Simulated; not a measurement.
# Se_Cd in CdSe (F-43m), charge −1

One charge state (−1) of a antisite in CdSe (F-43m), run in a cell of 54 host atoms with 1 Cd taken out and 1 Se put in.

Method: plane-wave PAW DFT, r2SCAN and PBEsol; relaxation and single points of a defect supercell at fixed charge in a uniform background.

### Step 1. The structure

The cell holds 54 atoms: 26 Cd and 28 Se. Its edges and angles: a = 13.013 Å, b = 13.013 Å, c = 13.013 Å, α = 60.0°, β = 60.0°, γ = 60.0°. It derives from CdSe (space group F-43m). Nearest the centre at fractional (0.333, 0.667, 0.667): Se35 at 0.00 Å, Se30 at 2.66 Å, Se36 at 2.66 Å, Se18 at 2.66 Å, Se34 at 2.66 Å, Cd25 at 4.34 Å, Cd53 at 4.34 Å, Cd21 at 4.34 Å. The cell carries charge −1.

Structure file:

```xyz
54
Lattice="0.0000 9.2014 9.2014 9.2014 0.0000 9.2014 9.2014 9.2014 0.0000" Properties=species:S:1:pos:R:3 pbc="T T T"
Cd    0.0000    0.0000    0.0000
Se    1.5336    1.5336    1.5336
Cd    3.0671    3.0671    0.0000
Se    4.6007    4.6007    1.5336
Cd    6.1343    6.1343    0.0000
Se    7.6678    7.6678    1.5336
Cd    3.0671    0.0000    3.0671
Se    4.6007    1.5336    4.6007
Cd    6.1343    3.0671    3.0671
Se    7.6678    4.6007    4.6007
Cd    9.2014    6.1343    3.0671
Se   10.7350    7.6678    4.6007
Cd    6.1343    0.0000    6.1343
Se    7.6678    1.5336    7.6678
Cd    9.2014    3.0671    6.1343
Se   10.7350    4.6007    7.6678
Cd   12.2685    6.1343    6.1343
Se   13.8021    7.6678    7.6678
Cd    0.0000    3.0671    3.0671
Se    1.5336    4.6007    4.6007
Cd    3.0671    6.1343    3.0671
Se    4.6007    7.6678    4.6007
Cd    6.1343    9.2014    3.0671
Se    7.6678   10.7350    4.6007
Cd    3.0671    3.0671    6.1343
Se    4.6007    4.6007    7.6678
Cd    6.1343    6.1343    6.1343
Se    7.6678    7.6678    7.6678
Cd    9.2014    9.2014    6.1343
Se   10.7350   10.7350    7.6678
Cd    6.1343    3.0671    9.2014
Se    7.6678    4.6007   10.7350
Cd    9.2014    6.1343    9.2014
Se   10.7350    7.6678   10.7350
Se   12.2685    9.2014    9.2014
Se   13.8021   10.7350   10.7350
Cd    0.0000    6.1343    6.1343
Se    1.5336    7.6678    7.6678
Cd    3.0671    9.2014    6.1343
Se    4.6007   10.7350    7.6678
Cd    6.1343   12.2685    6.1343
Se    7.6678   13.8021    7.6678
Cd    3.0671    6.1343    9.2014
Se    4.6007    7.6678   10.7350
Cd    6.1343    9.2014    9.2014
Se    7.6678   10.7350   10.7350
Cd    9.2014   12.2685    9.2014
Se   10.7350   13.8021   10.7350
Cd    6.1343    6.1343   12.2685
Se    7.6678    7.6678   13.8021
Cd    9.2014    9.2014   12.2685
Se   10.7350   10.7350   13.8021
Cd   12.2685   12.2685   12.2685
Se   13.8021   13.8021   13.8021
```

The host's dielectric constants go in as inputs: 8.43 for the electrons alone, 12.20 with the ions, computed on the host (DFPT, PBEsol, on the r2SCAN cell), and a cell off the functional's own equilibrium shifts the ionic part.

The cell's shortest repeat is 13.0 Å.

The run is spin-polarised, with the moment locked to 1 μB.

### Step 2. Relaxing the atoms, r2SCAN

Each atom starts 0.05 Å or so off its site in a random direction: a symmetric start keeps its symmetry, and would miss off-centre moves and Jahn–Teller distortions. Forces are taken at one point at (¼, ¼, ¼). The cell holds 1 electron more than the neutral one, with a uniform background that keeps it neutral on the whole. The electron count is odd, so at least one spin is unpaired; this run locks the moment at 1 μB.

qm1_M1.relax/input.yaml reads:

```yaml
crystal:
  lattice:
    - [0.0, 3.06713685, 3.06713685]
    - [3.06713685, 0.0, 3.06713685]
    - [3.06713685, 3.06713685, 0.0]
  atoms:
    - { symbol: Cd, position: [0.0, 0.0, 0.0] }
    - { symbol: Se, position: [0.25, 0.25, 0.25] }
  supercell: [3, 3, 3]
  defects: [{ substitution: { at: 34, symbol: Se } }]
total_charge: -1
basis:
  ecutwfc: 500
  xc_grid: 2
hamiltonian:
  xc: r2scan
  pseudopotentials: { kind: paw, paw: { folder: soft_1 } }
kpoints:
  mp_grid: { grid: [1, 1, 1], shift: [0.25, 0.25, 0.25] }
magnetization:
  spin_polarized: true
  initial_magnetization: 1
  spin_locking: { lock_magnetization: hard }
scf:
  occupations: { method: fixed }
  max_iter: 60
output:
  forces: true
  charged_corrections: { epsilon: 8.43, static_epsilon: 12.2 }
relax:
  f_tol: 0.02
  max_steps: 80
  random_displacement: { amplitude: 0.05, seed: 2544 }
checkpoint:
  write: "../qm1_M1.relax.run"
  compress: false
  write_wavefunctions: true
  write_every: 100000
```

Command:

```
$ dft run input.yaml --threads 32 --pin off --max-ram 56524MiB --backend cuda --events-out ev --progress --plain --runs-dir out --max-vram 78GiB
```

What it wrote:

```text
Warning: This run holds its total moment fixed (magnetization.spin_locking.lock_magnetization: hard) and mixes its density by anderson or broyden (scf.mixing.algorithm, typed or taken by auto). Slabs  [...]
Engine: dft, aarch64-unknown-linux-gnu
[...]
Pseudopotential: Cd, paw, valence charge 20, recommended cutoff 500 eV (meta_gga), soft_1/Cd.paw
Pseudopotential: Se, paw, valence charge 16, recommended cutoff 500 eV (meta_gga), soft_1/Se.paw
Functional definition: r2SCAN
[...]
Crystal: 54 atoms, lattice volume = 1558.092 Å³
Basis set: ecut = 500 eV, 39597 PW (Γ), exchange–correlation on 192×192×192 points (8 copies of the dense FFT grid, shifted against one another)
Bands: 582, of which v1, the nominal top of the filled ones, is band 485 counted from 1 (484 counted from 0)
[...]
k-points: 1
[...]
SCF 3 converged in 8 iterations: F = -368390.018005 eV  dr2 = 6.81e-5
[...]
relax step   7: F+E_penalty+E_count = -368390.77679547 eV  Δ(F+E_penalty+E_count) = -1.080e-1 eV  max|allowed force component| = 2.454e-1 eV/Å  Δτ_max = 0.2000 Å  (9 SCF iters, dr2 threshold 2.49e-5 e [...]
[... the SCF cycles and remarks between the steps are left out from here to the last step ...]
relax step  10: F+E_penalty+E_count = -368390.84814656 eV  Δ(F+E_penalty+E_count) = -6.318e-3 eV  max|allowed force component| = 1.052e-1 eV/Å  Δτ_max = 0.1630 Å  (11 SCF iters, dr2 threshold 2.76e-6  [...]
[...]
SCF 12 converged in 12 iterations: F = -368390.852433 eV  dr2 = 3.88e-8
[...]
SCF 15 converged in 11 iterations: F = -368390.854143 eV  dr2 = 2.20e-8
[...]
relax step  16: F+E_penalty+E_count = -368390.85413337 eV  Δ(F+E_penalty+E_count) = +9.318e-6 eV  max|allowed force component| = 1.592e-2 eV/Å  Δτ_max = 0.0193 Å  (11 SCF iters, dr2 threshold 5.26e-7  [...]
[...]
SCF 18 converged in 2 iterations: F = -368390.854133 eV  dr2 = 1.76e-8
[...]
--- Relaxed structure (17 steps of the walk, 16 accepted, 0 SCFs on fresh bases) ---
[...]
```

Elapsed: 40 s, on 1 × NVIDIA GB200 with 32 threads of Arm Neoverse V2, shared host; peak memory 4.3 GiB; 1.8 min of CPU time.

Relaxation path:

| step | energy less that of the first step (eV) | largest force component (eV/Å) |
| --- | --- | --- |
| 1 | 0.0000 | 1.9425 |
| 2 | -0.8524 | 1.5975 |
| 3 | -1.3458 | 1.3209 |
| 4 | -1.6279 | 0.5306 |
| 5 | -1.8321 | 0.4820 |
| 6 | -1.9965 | 0.2758 |
| 7 | -2.1046 | 0.2454 |
| 8 | -2.1552 | 0.1350 |
| 9 | -2.1696 | 0.0954 |
| 10 | -2.1759 | 0.1052 |
| 11 | -2.1753 | 0.0908 |
| 12 | -2.1802 | 0.0804 |
| 13 | -2.1816 | 0.0200 |
| 14 | -2.1816 | 0.0204 |
| 15 | -2.1819 | 0.0229 |
| 16 | -2.1819 | 0.0159 |
| 17 | -2.1819 | 0.0159 |

Relaxation step 11 was tried and not accepted.

The atoms that moved most (Å, from the sites as typed, ahead of the random displacement, the mean shift of all atoms taken out):

| atom | dx | dy | dz | length |
| --- | --- | --- | --- | --- |
| Se35 | -1.208 | -0.213 | -0.191 | 1.241 |
| Se34 | -0.150 | -0.305 | 0.228 | 0.409 |
| Se30 | -0.138 | 0.211 | -0.292 | 0.386 |
| Se18 | -0.149 | 0.147 | 0.150 | 0.257 |
| Se36 | -0.124 | -0.152 | -0.154 | 0.249 |
| Cd53 | 0.165 | -0.076 | -0.079 | 0.198 |
| Cd21 | 0.159 | -0.057 | 0.072 | 0.184 |
| Cd25 | 0.150 | 0.069 | -0.055 | 0.174 |

The largest force component ends at 0.0159 eV/Å, within the tolerance of 0.02 eV/Å. The energy fell by 2.18 eV, counted from the randomly displaced start.

Neighbours of Se35 at the end:

| atom | distance (Å) |
| --- | --- |
| Se34 | 2.585 |
| Se30 | 2.592 |
| Se18 | 3.085 |
| Se36 | 3.445 |
| Cd33 | 3.492 |
| Cd29 | 3.515 |
| Cd51 | 3.812 |
| Cd47 | 3.822 |

### Step 3. Levels and charges at this geometry

The relaxed structure is kept and the sampling changed to a 2×2×2 shifted mesh. This run also reports how far each state near the gap is spread, and the spin density at the nuclei.

The sampling is now a 2×2×2 shifted mesh.

qm1_M1.point/input.yaml reads:

```yaml
crystal:
  checkpoint: "../qm1_M1.relax.run"
  host: checkpoint
total_charge: -1
basis:
  ecutwfc: 500
  xc_grid: 2
hamiltonian:
  xc: r2scan
  pseudopotentials: { kind: paw, paw: { folder: soft_1 } }
kpoints:
  mp_grid: { grid: [2, 2, 2], shift: [0.5, 0.5, 0.5] }
magnetization:
  spin_polarized: true
  initial_magnetization: 1
  spin_locking: { lock_magnetization: hard }
scf:
  occupations: { method: fermi_dirac, width: 0.01 }
  max_iter: 60
output:
  forces: true
  eigenvalues: true
  charged_corrections:
    epsilon: 8.43
    static_epsilon: 12.2
    defect_position: [0.333333, 0.666667, 0.666667]
  eigenstates: { localisation: true }
  populations: true
  efg: {}
checkpoint:
  read: "../qm1_M1.relax.run"
  write: "../qm1_M1.point.run"
  compress: false
  write_wavefunctions: false
  write_every: 100000
```

What it wrote:

```text
[...]
crystal.checkpoint: the structure is that of <dir>, a `relax` run, at its step 17: its result, under r2scan at a charge of -1 e; 54 atoms read, 0 with a starting moment; crystal.structure_sha256 for t [...]
Cd: output.efg is read without spin–orbit coupling, which moves field gradients at and beside such atoms by some per cent and up to a factor of two; PAW files take it under magnetization.noncollinear  [...]
[...]
Crystal: 54 atoms, lattice volume = 1558.092 Å³
Basis set: ecut = 500 eV, 39597 PW (Γ), exchange–correlation on 192×192×192 points (8 copies of the dense FFT grid, shifted against one another)
[...]
k-points: 4 of 8 (time reversal used)
[...]
SCF iter   1: F=—  HF=-368392.602035 eV  |F-HF|=—  |Δ(HF+E_count)|=         —  Δρ=8.06e-4 (↑7.93e-4 ↓8.06e-4)  dr2=5.74e-2  dr2_τ=2.48e-4  dr2_m=3.37e-4  M=1.000 μB ∫|m|=1.140 μB  β_m=1.20  ethr=5.82e [...]
[...]
SCF 1 converged in 13 iterations: F = -368392.609917 eV  dr2 = 8.75e-9
[...]
SCF converged after 13 iterations
[...]
--- Löwdin populations: 54 sites ---
[...]
spilling = 0.004970 (of n_electrons = 969.000000)
[...]
```

Elapsed: 16 s, on 1 × NVIDIA GB200 with 32 threads; peak memory 5.3 GiB.

Under r2SCAN at a 2×2×2 shifted mesh the largest force component on this structure is 0.12 eV/Å, so it isn't at rest in these settings.

From eigenstates.tsv, first k-point; energies on the run's zero. The participation number counts the atoms that a state is spread over, of 54; bands count from 0.

| spin | band | energy (eV) | occupation | participation | largest share on | share |
| --- | --- | --- | --- | --- | --- | --- |
| down | 478 | 6.165 | 1.00 | 35.5 | Se36 | 0.07 |
| down | 479 | 6.168 | 1.00 | 28.2 | Se36 | 0.08 |
| down | 480 | 6.321 | 1.00 | 12.0 | Se30 | 0.16 |
| down | 481 | 6.463 | 1.00 | 32.4 | Se36 | 0.06 |
| down | 482 | 6.504 | 1.00 | 34.3 | Se36 | 0.07 |
| down | 483 | 7.243 | 1.00 | 3.4 | Se35 | 0.51 |
| down | 484 | 7.933 | 0.00 | 3.4 | Se35 | 0.52 |
| down | 485 | 8.230 | 0.00 | 51.7 | Cd45 | 0.03 |
| down | 486 | 9.300 | 0.00 | 44.9 | Cd33 | 0.03 |
| down | 487 | 9.496 | 0.00 | 39.2 | Cd37 | 0.07 |
| down | 488 | 9.620 | 0.00 | 43.2 | Cd21 | 0.04 |
| up | 479 | 6.161 | 1.00 | 28.9 | Se36 | 0.08 |
| up | 480 | 6.263 | 1.00 | 14.3 | Se30 | 0.13 |
| up | 481 | 6.459 | 1.00 | 32.0 | Se36 | 0.06 |
| up | 482 | 6.481 | 1.00 | 33.9 | Se36 | 0.07 |
| up | 483 | 6.929 | 1.00 | 4.6 | Se35 | 0.39 |
| up | 484 | 7.106 | 1.00 | 3.8 | Se35 | 0.48 |
| up | 485 | 8.221 | 0.00 | 51.5 | Cd45 | 0.03 |
| up | 486 | 9.297 | 0.00 | 45.1 | Cd33 | 0.03 |
| up | 487 | 9.492 | 0.00 | 39.5 | Cd37 | 0.06 |
| up | 488 | 9.601 | 0.00 | 44.4 | Se35 | 0.04 |
| up | 489 | 9.645 | 0.00 | 36.5 | Cd1 | 0.07 |

Under r2SCAN at the first k-point of a 2×2×2 shifted mesh, the highest filled state is spin down, spread over 3 of 54 atoms, and the lowest empty one, 0.69 eV above it, is spin down, spread over 3 of 54 atoms.

The largest moments in the atoms' spheres: Se35 0.40, Se18 0.10, Se30 0.02, Se34 0.02, Se20 0.01, Se50 0.01 μB.

Contact couplings A = (2/3) μ0 ge μB gN μN ρs / (2S h), for each element's most abundant magnetic isotope:

| atom | isotope | distance from the centre (Å) | contact spin density (e/Å³) | A (MHz) |
| --- | --- | --- | --- | --- |
| Se18 | 77Se | 2.40 | 3.97 | 503.7 |
| Cd13 | 111Cd | 4.21 | 0.710 | -100.2 |
| Cd25 | 111Cd | 4.42 | 0.695 | -98.0 |
| Cd21 | 111Cd | 4.44 | 0.686 | -96.8 |
| Cd5 | 111Cd | 4.21 | 0.684 | -96.5 |
| Se30 | 77Se | 3.02 | 0.438 | 55.6 |
| Se34 | 77Se | 3.05 | 0.416 | 52.8 |
| Cd51 | 111Cd | 4.37 | 0.327 | -46.1 |
| Cd47 | 111Cd | 4.36 | 0.317 | -44.7 |
| Se35 | 77Se | 1.24 | -0.267 | -33.9 |

### Step 4. Single point, PBEsol

PBEsol on the same structure is run to see how far the result rests on the functional, though not on the errors that semilocal functionals share.

qm1_M1.pbesol/input.yaml reads:

```yaml
crystal:
  checkpoint: "../qm1_M1.relax.run"
  host: checkpoint
total_charge: -1
basis:
  ecutwfc: 420
  xc_grid: 2
hamiltonian:
  xc: pbesol
  pseudopotentials: { kind: paw, paw: { folder: soft_1 }, xc_functional: pbe }
kpoints:
  mp_grid: { grid: [2, 2, 2], shift: [0.5, 0.5, 0.5] }
magnetization:
  spin_polarized: true
  initial_magnetization: 1
  spin_locking: { lock_magnetization: hard }
scf:
  occupations: { method: fermi_dirac, width: 0.01 }
  max_iter: 60
output:
  forces: true
  eigenvalues: true
  charged_corrections:
    epsilon: 8.43
    static_epsilon: 12.2
    defect_position: [0.333333, 0.666667, 0.666667]
checkpoint:
  write: "../qm1_M1.pbesol.run"
  compress: false
  write_wavefunctions: false
  write_every: 100000
```

What it wrote:

```text
[...]
Crystal: 54 atoms, lattice volume = 1558.092 Å³
Basis set: ecut = 420 eV, 30467 PW (Γ), exchange–correlation on 180×180×180 points (8 copies of the dense FFT grid, shifted against one another)
Bands: 582, of which v1, the nominal top of the filled ones, is band 485 counted from 1 (484 counted from 0)
[...]
spin=Collinear: Resta preconditioning applied to the charge; magnetization (m = ρ↑ − ρ↓) channel mixes plain (no charge-response kernel on spin).
SCF iter   2: F=—  HF=-364690.568771 eV  |F-HF|=—  |Δ(HF+E_count)|=    1.50e1  Δρ=1.78e-2 (↑1.78e-2 ↓1.61e-2)  dr2=1.36e1  dr2_m=9.82e-1  M=1.000 μB ∫|m|=1.022 μB  β_m=0.38  ethr=3.10e-3  ⟨swp⟩=2.8  H [...]
[...]
SCF iter   5: F=—  HF=-364685.518895 eV  |F-HF|=—  |Δ(HF+E_count)|=   4.68e-2  Δρ=5.23e-4 (↑5.22e-4 ↓5.23e-4)  dr2=3.27e-2  dr2_m=1.10e-4  M=1.000 μB ∫|m|=1.061 μB  β_m=0.68  ethr=2.65e-5  ⟨swp⟩=3.5   [...]
SCF iter   6: F=—  HF=-364685.520718 eV  |F-HF|=—  |Δ(HF+E_count)|=   1.82e-3  Δρ=2.14e-4 (↑2.14e-4 ↓2.13e-4)  dr2=3.98e-3  dr2_m=2.24e-5  M=1.000 μB ∫|m|=1.063 μB  β_m=0.71  ethr=3.38e-6  ⟨swp⟩=2.6   [...]
[...]
SCF 1 converged in 12 iterations: F = -364685.531950 eV  dr2 = 2.90e-8
[...]
SCF converged after 12 iterations
[...]
```

The job ended after 5.5 s (1 × NVIDIA GB200 with 32 threads; peak memory 1.9 GiB).

Under PBEsol at a 2×2×2 shifted mesh the largest force component on this structure is 0.15 eV/Å, so it isn't at rest in these settings. Filled and empty levels lie 0.27 eV apart.

The largest moments in the atoms' spheres: Se35 0.36, Se18 0.10, Se30 0.03, Se34 0.03, Se20 0.01, Se50 0.01 μB.

From the caveats of place-levels on the r2SCAN run of this state at a 2×2×2 shifted mesh, each cut to its opening words:

- charge −1 (1 μB): its sublattices stand up to 0.0098 Å off the host's, which by the two runs' forces adds about -0.02 eV to its energy against the host's, and moves the band [...]
- charge −1 (1 μB): flagged: stability check not made

### Step 5. Results

| Item | Value |
| --- | --- |
| charge | −1 |
| total moment | 1.00 μB, locked in the input |
| energy gained in the first finished relaxation of this state as set up | 2.18 eV, from the randomly displaced start |
| largest displacement from the ideal sites (r2SCAN) | 1.24 Å |
| neighbours of Se35 (r2SCAN) | Se 2.58, Se 2.59, Se 3.09, Se 3.44, Cd 3.49, Cd 3.52 Å |
| move of Se35 off its site | 1.24 Å |
| highest filled state at the first k-point | spin down, spread over 3 of 54 atoms |
| lowest empty state at the first k-point | 0.69 eV above it, spin down, spread over 3 of 54 atoms |
| largest moment in an atom's sphere | 0.40 μB on Se35 |
| largest contact hyperfine coupling | 504 MHz (77Se, Se18) |
| largest moment in an atom's sphere | 0.36 μB on Se35 |

In words: At charge −1 the cell relaxes by 2.18 eV from its start (a figure that depends in part on that start) in its first finished relaxation; after the last one (r2SCAN) atoms stand up to 1.24 Å from the ideal sites; at the first k-point the highest filled state is spread over 3 of 54 atoms and the lowest empty one lies 0.69 eV above it. place-levels (r2SCAN) holds charge −1 at 1 μB, and puts (0/−1) at 1.35 eV (no change of the lowest state) and (−1/−2) at 1.30 eV (no change of the lowest state) above the valence top, with a gap of 1.03 eV. The energy fell by 2.182 eV from the randomly displaced start; against the sites as typed, Se35 ends farthest off, by 1.24 Å, once the mean shift is taken out. Se35 ends 1.24 Å from where it was put, so the defect's name tells the start alone. Under r2SCAN at a 2×2×2 shifted mesh the largest force component on this structure is 0.12 eV/Å, so it isn't at rest in these settings. Against a neutral run at the same places, place-levels reads the difference in charge as narrow (1.46 Å where it is widest against the cell, wide from 1.84 Å); the carrier so read can be that of either run. Under PBEsol at a 2×2×2 shifted mesh, the place-levels run that reads this state adds a band-filling term of -0.37 eV, which it does where it finds carriers beyond a band edge of the host. What this leaves open: r2SCAN makes the gap too small and tends to spread out bound carriers; spin–orbit coupling, which can matter with heavy atoms, is left out; force components of up to 0.12 eV/Å remain in a run at the final settings.

[Logs are printed without paths, hosts, clocks, repeated set-up lines and the standing remarks that a program may print on its own settings, such as how far it seeks lower states.]

[Hosts, paths, dates, database ids (printed as entryN), source tags and the programs' standing remarks are cut or masked in the printed files.]

[A defect's name tells the site on which it was built; relaxed atoms can leave that site.]

[For some hosts the program warned that the k-mesh of the response run may be too coarse for force constants and the static dielectric constant; such warnings are not shown here.]
